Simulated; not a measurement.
# WSO (model structure): convergence and level of theory in optics, part 2 of 2

How far do the settings move the optical read-outs of WSO (model structure)? The structure is a model built here, which may or may not match a known phase.

DFT, PBE, plane-wave PAW, default files, scalar-relativistic, independent-particle optical response without local fields.

So far. Step 4 (Biaxial strain, x -2.0 %, y -2.0 %): The static polarisability goes from 5.45 to 5.26 Å, the least direct gap goes from 2.33 to 2.57 eV, the onset goes from 2.33 to 2.57 eV and the strongest peak goes from 4.96 to 5.21 eV, at about the same cost. Step 5 (Spin-orbit coupling): The static polarisability goes from 5.45 to 5.50 Å, the least direct gap goes from 2.33 to 2.18 eV, the onset goes from 2.33 to 2.18 eV and the strongest peak goes from 4.96 to 5.03 eV, at 6.8 times the base run's time.

### 7. Sum at the mesh points, 18×18×1 (continued)

The absorbance of the free sheet has structure finer than the step of the table below, so its rows give means over 0.25 eV, whole bins alone (the curve runs from 0 to 10 eV). Peaks (eV: height): base run 3.300: 16.1, 4.200: 18.1, 4.950: 27.9, 8.550: 17.6; sum at the mesh points, 18×18×1 3.200: 15.3, 4.200: 18.4, 4.950: 27.8, 5.950: 17.1, 8.550: 18.0, 8.950: 15.8.

The runs together. Absorbance of the free sheet against photon energy; means over each step:

```csv
photon energy (eV),base run (%),"sum at the mesh points, 18×18×1 (%)"
1.75,0,0
2.00,0.00572,0.00616
2.25,2.47,2.50
2.50,10.1,9.80
2.75,12.0,12.2
3.00,13.0,13.1
3.25,15.1,14.9
3.50,11.9,12.3
3.75,8.41,8.36
4.00,8.62,8.35
4.25,15.0,15.1
4.50,11.6,11.6
4.75,17.7,17.7
5.00,25.3,25.2
5.25,16.6,16.8
5.50,13.9,13.8
5.75,14.5,14.3
6.00,16.2,16.7
6.25,13.5,13.0
6.50,11.7,11.3
6.75,10.1,11.2
7.00,10.1,9.41
7.25,12.3,12.4
7.50,13.9,13.7
7.75,13.5,13.5
8.00,11.6,12.0
8.25,14.3,14.0
8.50,16.6,16.8
8.75,13.7,13.1
9.00,13.3,13.8
9.25,10.5,10.5
9.50,9.10,8.64
9.75,9.67,9.82
```

The static polarisability stays at 5.45 Å and the least direct gap stays at 2.33 eV, in 64 % of the base run's time.

### 8. Coarser mesh, 9×9×1

The spectrum is a sum over the zone, so the mesh is the first thing to converge.

File input.yaml:

```yaml
crystal:
  lattice:
    - [3.00515375, 3.0e-09, 0.0]
    - [-1.5025768776, 2.6025394883, 0.0]
    - [0.0, 0.0, 29.46028243]
  atoms:
    - { symbol: W, position: [0.0, 0.0, 0.3298968388] }
    - { symbol: S, position: [0.3333333333, 0.6666666667, 0.2744031365] }
    - { symbol: O, position: [0.3333333333, 0.6666666667, 0.3694686933] }
  periodic: [true, true, false]
kpoints:
  mp_grid: { grid: [10, 10, 1] }
scf:
  occupations: { method: fixed }
hamiltonian:
  xc: pbe
  pseudopotentials: { kind: paw }
output:
  optics:
    e_range: [0, 10]
    de: 0.05
    sigma: 0.1
    nscf_kmesh: { grid: [9, 9, 1] }
    bands: { spectra_wanted_up_to: 10 }
```

Started as:

```bash
dft run input.yaml --threads 4 --pin off --max-ram 8192MiB --backend cpu --events-out ev --progress --plain --runs-dir out
```

The job ended after 13 s (4 threads of Arm Neoverse V2, shared host; peak memory 0.78 GiB; 50 s of CPU time).

Numbers from this step:

| Property | Result |
| --- | --- |
| static polarisability along x | 5.454 Å |
| onset (0.5 % absorbance, or the direct gap if higher) | 2.336 eV |
| strongest absorbance peak | 4.955 eV |
| peak absorbance | 27.91 % |
| least direct gap on the mesh | 2.336 eV |
| spectra valid up to | 14.66 eV |
| program's estimate of the k-sum error in Im epsilon | 0.1 % |

The absorbance of the free sheet has structure finer than the step of the table below, so its rows give means over 0.25 eV, whole bins alone (the curve runs from 0 to 10 eV). Peaks (eV: height): base run 3.300: 16.1, 4.200: 18.1, 4.950: 27.9, 8.550: 17.6; coarser mesh, 9×9×1 3.300: 16.1, 4.200: 18.1, 4.950: 27.9, 8.550: 17.6.

The runs together. Absorbance of the free sheet against photon energy; means over each step:

```
photon energy (eV)  base run (%)  coarser mesh, 9×9×1 (%)
              1.75             0                        0
              2.00       0.00572                  0.00570
              2.25          2.47                     2.47
              2.50          10.1                     10.1
              2.75          12.0                     12.0
              3.00          13.0                     13.0
              3.25          15.1                     15.1
              3.50          11.9                     11.9
              3.75          8.41                     8.42
              4.00          8.62                     8.62
              4.25          15.0                     15.0
              4.50          11.6                     11.6
              4.75          17.7                     17.7
              5.00          25.3                     25.3
              5.25          16.6                     16.6
              5.50          13.9                     13.9
              5.75          14.5                     14.5
              6.00          16.2                     16.2
              6.25          13.5                     13.5
              6.50          11.7                     11.7
              6.75          10.1                     10.1
              7.00          10.1                     10.1
              7.25          12.3                     12.3
              7.50          13.9                     13.9
              7.75          13.5                     13.5
              8.00          11.6                     11.6
              8.25          14.3                     14.3
              8.50          16.6                     16.6
              8.75          13.7                     13.7
              9.00          13.3                     13.3
              9.25          10.5                     10.5
              9.50          9.10                     9.10
              9.75          9.67                     9.67
```

The static polarisability stays at 5.45 Å, the least direct gap goes from 2.33 to 2.34 eV, the onset goes from 2.33 to 2.34 eV and the strongest peak stays at 4.96 eV, in 46 % of the base run's time.

### 9. Cost and result

Missteps, static runs and runs along another axis are left out of this table.

Times are for 4 threads of Arm Neoverse V2, shared host. The series side by side:

```
no.                                                run  least direct gap on the mesh (eV)  static polarisability along x (Å)     time  memory (GiB)
  1                                           spectrum                              2.328                              5.453     29 s          0.98
  2                 biaxial strain, x -2.0 %, y -2.0 %                              2.568                              5.260     27 s          0.93
  3                                spin-orbit coupling                              2.181                              5.499  3.2 min           1.9
  4  sum at the mesh points, 18×18×1 (k not converged)                              2.328                              5.453     18 s          0.67
  5                                coarser mesh, 9×9×1                              2.336                              5.454     13 s          0.78
```

### 10. Outcome

* static polarisability along x: 5.45 Å
* onset (0.5 % absorbance, or the direct gap if higher): 2.33 eV
* strongest absorbance peak: 4.96 eV
* peak absorbance: 27.9 %

In words: The static polarisability, missteps apart, moves most in “biaxial strain, x -2.0 %, y -2.0 %” (-4 %). It changes by under 1 % in “spin-orbit coupling”, “sum at the mesh points, 18×18×1” and “coarser mesh, 9×9×1”. Lines 0.1 eV wide carry a tail of absorption under the direct gap, past the threshold already at 2.20 eV. Across the runs of step 9 the least direct gap on the mesh runs from 2.18 eV (spin-orbit coupling) to 2.57 eV (biaxial strain, x -2.0 %, y -2.0 %), while the wall time spans a factor of 15. Excitons and phonon-assisted transitions are missing, and so are local fields; PBE gaps are as a rule too small, which pulls the onset down and the polarisability up. In the base run ε includes the program's bounded estimate of what the bands above those summed add. Spin-orbit coupling is left out of the base run although heavy atoms are present. In the base run the cell is 29.5 Å high, and the in-plane polarisability is (ε − 1) times that height over 4π; a run in another cell uses its own height.

[Logs are printed without paths, hosts, clocks, repeated set-up lines and the standing remarks that a program may print on its own settings, such as how far it seeks lower states.]

[Hosts, paths, dates, database ids (printed as entryN), source tags and the programs' standing remarks are cut or masked in the printed files.]
